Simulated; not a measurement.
# Static dielectric constant and longitudinal phonon frequencies of hexagonal La₂O₃ along the c axis

## Problem

Lanthanum sesquioxide in its hexagonal A-type form (space group P-3m1, five atoms in the cell) has two infrared-active transverse modes polarised along the c axis. Their frequencies and oscillator strengths fix the lattice part of the dielectric response in that direction. The static constant sets the capacitance of a c-oriented crystalline layer. The longitudinal frequencies set the upper edges of the bands of high infrared reflectivity and the energies at which carriers scatter from polar vibrations.

The material data are computed, not measured. The starting structure came from the Materials Project and was relaxed with the same functional before the phonons were calculated.

| quantity | symbol | value | unit | origin |
| --- | --- | --- | --- | --- |
| volume of the primitive cell | $\Omega$ | 82.150 | Å³ | computed [1] |
| electronic dielectric constant along this axis | $\varepsilon_\infty$ | 4.372 | – | computed [1] |
| transverse frequency of polar mode 1 | $\omega_1$ | 190.3 | cm⁻¹ | computed [1] |
| oscillator strength of mode 1, the squared mode charge (Σ Z* e/√M)² | $S_1$ | 1.324 | e²/u | computed [1] |
| transverse frequency of polar mode 2 | $\omega_2$ | 441.5 | cm⁻¹ | computed [1] |
| oscillator strength of mode 2, the squared mode charge (Σ Z* e/√M)² | $S_2$ | 0.09811 | e²/u | computed [1] |

[1] Computed: unnamed code, DFT r2SCAN, scalar-relativistic, plane waves, PAW; PAW set soft_1.

Constants: $e$ = 1.6022×10⁻¹⁹ C; $u$ = 1.6605×10⁻²⁷ kg; $e^2/4\pi\varepsilon_0$ = 14.4 eV Å; $c$ = 2.9979×10⁸ m/s.

The runs behind the computed values (settings):

| task | program | k mesh | cutoff | occupations | volume an atom (Å³) | gap on the mesh (eV) |
| --- | --- | --- | --- | --- | --- | --- |
| phonons by linear response | unnamed code | 6×6×4 | 500 eV | fixed | 16.430 | 4.23 |

In the table $\Omega$ is the cell volume; $\Omega_1$ and $\Omega_2$ below are ionic plasma frequencies. All frequencies are given as wavenumbers.

(a) Find the static dielectric constant along c and the share of each mode in it. How sensitive is it to the input frequencies?

(b) Find the longitudinal frequency that each mode would have if the other were absent.

(c) Find the two longitudinal frequencies when both modes act together, and check them against the static constant.

(d) How far off is the treatment of each mode by itself, and what causes the error?

## Two oscillators in one field

A polar mode with normal coordinate $Q_j$ and mode charge $p_j$ obeys

$$\ddot Q_j=-\omega_j^2Q_j+p_jE ,$$

and the modes add $\sum_j p_jQ_j/\Omega$ to the polarisation. This assumes harmonic, undamped motion in a cell of fixed shape, and an electronic response $\varepsilon_\infty$ that is constant over the infrared. Solving for $Q_j$ at frequency $\omega$ gives

$$\varepsilon(\omega)=\varepsilon_\infty+\sum_j\frac{\Omega_j^2}{\omega_j^2-\omega^2},\qquad \Omega_j^2=\frac{p_j^2}{\varepsilon_0\Omega}=\frac{S_je^2}{\varepsilon_0\,\Omega\,u}.$$

In a longitudinal mode $D=0$, so its frequency is a zero of $\varepsilon(\omega)$. The field is then $E=-\sum_k p_kQ_k/(\varepsilon_0\varepsilon_\infty\Omega)$. Put into the equation of motion, it gives a two-by-two matrix whose eigenvalues are the squared longitudinal frequencies:

$$M_{jk}=\omega_j^2\,\delta_{jk}+\frac{\Omega_j\Omega_k}{\varepsilon_\infty}.$$

The diagonal elements are the modes taken alone. The off-diagonal element expresses that both modes feel the same macroscopic field.

## Static response

The factor from strength over volume to squared wavenumber is

$$K=\frac{e^2}{\varepsilon_0\,u\,\text{Å}^3(2\pi c)^2}=\frac{4\pi\times14.4\times1.6022\times10^{-19}}{1.6605\times10^{-27}\times10^{-20}\times(2\pi\times2.9979\times10^{8}\times100)^2}=4.9210\times10^{7}\ \text{cm}^{-2}\,\text{Å}^3\,u/e^2 .$$

Here $1.6022\times10^{-19}$ turns eV into J, $10^{-20}$ turns the remaining Å² into m², and the factor 100 turns m⁻¹ into cm⁻¹. Then

$$\Omega_1^2=\frac{KS_1}{\Omega}=\frac{4.9210\times10^{7}\times1.324}{82.150}=7.931\times10^{5}\ \text{cm}^{-2},$$

$$\Omega_2^2=\frac{KS_2}{\Omega}=\frac{4.9210\times10^{7}\times0.09811}{82.150}=58770\ \text{cm}^{-2}.$$

At $\omega=0$,

$$\varepsilon(0)=4.372+\frac{7.931\times10^{5}}{190.3^2}+\frac{58770}{441.5^2}=4.372+21.90+0.3015=26.57 .$$

Mode 1 supplies most of the constant, and its share varies as $1/\omega_1^2$. An error of 5% in that frequency, for example, would change $\varepsilon(0)$ by about 2. The fixed cell is no restriction on the linear response here: the crystal has inversion symmetry, so there is no piezoelectric strain to add.

## Each mode by itself

The diagonal elements give

$$\omega_{L1}^{\rm alone}=\sqrt{190.3^2+\frac{7.931\times10^{5}}{4.372}}=466.5\ \text{cm}^{-1},$$

$$\omega_{L2}^{\rm alone}=\sqrt{441.5^2+\frac{58770}{4.372}}=456.5\ \text{cm}^{-1}.$$

The first value cannot be right. Between its two poles $\varepsilon(\omega)$ rises from $-\infty$ to $+\infty$, so the lower zero must lie between 190.3 and 441.5 cm⁻¹.

## Zeros of the full dielectric function

The sum and the product of the squared roots are the trace and the determinant of $M$:

$$\sigma=190.3^2+441.5^2+\frac{7.931\times10^{5}+58770}{4.372}=4.2598\times10^{5}\ \text{cm}^{-2},$$

$$\pi_L=\omega_1^2\omega_2^2\,\frac{\varepsilon(0)}{\varepsilon_\infty}=190.3^2\times441.5^2\times\frac{26.57}{4.372}=4.2899\times10^{10}\ \text{cm}^{-4}.$$

With $\sqrt{\sigma^2-4\pi_L}=\sqrt{9.863\times10^{9}}=99310\ \text{cm}^{-2}$,

$$\omega_{L1}=\sqrt{\frac{4.2598\times10^{5}-99310}{2}}=404.1\ \text{cm}^{-1},$$

$$\omega_{L2}=\sqrt{\frac{4.2598\times10^{5}+99310}{2}}=512.5\ \text{cm}^{-1}.$$

The generalised Lyddane-Sachs-Teller relation must return the static constant, because $\varepsilon(0)$ already entered through $\pi_L$. It therefore checks only the arithmetic of the roots, and does so to within rounding:

$$\varepsilon_\infty\left(\frac{\omega_{L1}\,\omega_{L2}}{\omega_1\,\omega_2}\right)^2=4.372\left(\frac{404.1}{190.3}\times\frac{512.5}{441.5}\right)^2=26.56 .$$

For fields along c, $\varepsilon$ is negative from 190.3 to 404.1 cm⁻¹ and again from 441.5 to 512.5 cm⁻¹. These are the two reststrahlen bands; damping would round their edges.

Semilocal functionals tend to overestimate $\varepsilon_\infty$, which lowers the longitudinal frequencies. If it were 5% too large at fixed strengths, $\sigma$ would be about 2% too small and the frequencies, taken together, about 1% too low.

## What the shared field does

| quantity | this estimate | held against | unit | estimate less reference |
| --- | --- | --- | --- | --- |
| strongest mode taken alone, against the diagonalisation of the dynamical matrix with the macroscopic field (longitudinal mode next above it) | 466.5 | 404.2 (a) | cm⁻¹ | +62.3 (+15.4 %) |
| highest mode taken alone, against the diagonalisation of the dynamical matrix with the macroscopic field (highest of these longitudinal modes) | 456.5 | 512.4 (a) | cm⁻¹ | −55.9 (−10.9 %) |
| highest zero of ε(ω), against the diagonalisation of the dynamical matrix with the macroscopic field | 512.5 | 512.4 (a) | cm⁻¹ | +0.10 (+0.0 %) |
| static dielectric constant, against the relaxed-ion tensor of the same run | 26.57 | 26.59 (a) | – | −0.020 (−0.1 %) |

(a) Full calculation, as in [1].

The reference is the same phonon calculation from which the input was taken. The agreement of the zeros and of $\varepsilon(0)$ with it therefore confirms units and bookkeeping, and says nothing about how close the numbers are to a measurement.

The isolated-mode values are a real approximation, and they miss by 62.3 cm⁻¹ upwards and 55.9 cm⁻¹ downwards. The matrix $M$ shows the cause. Taken alone, the two longitudinal modes nearly coincide: their squared frequencies differ by only about $9\times10^{3}$ cm⁻². The coupling $\Omega_1\Omega_2/\varepsilon_\infty$ is about $5\times10^{4}$ cm⁻², so it pushes the two levels apart and dominates the result, although mode 2 is weak. First-order perturbation theory in the macroscopic field, which is what the isolated-mode formula amounts to, cannot describe this.

The true longitudinal modes are nearly equal mixtures of the two transverse ones, so assigning each to one transverse partner is a convention. Pairing the values by height instead does not rescue the estimate: 456.5 is then about 52 cm⁻¹ above 404.2, and 466.5 is about 46 cm⁻¹ below 512.4.

Measured cost of this study's runs, whether or not they are used above (r2SCAN, La2O3, 5 atoms, k-mesh 6×6×4, cutoff 500 eV), all on 4 threads of Arm Neoverse N1, shared host:

| run | wall time |
| --- | --- |
| cell relaxation | 35 s |
| DFPT phonons | 3.6 min |
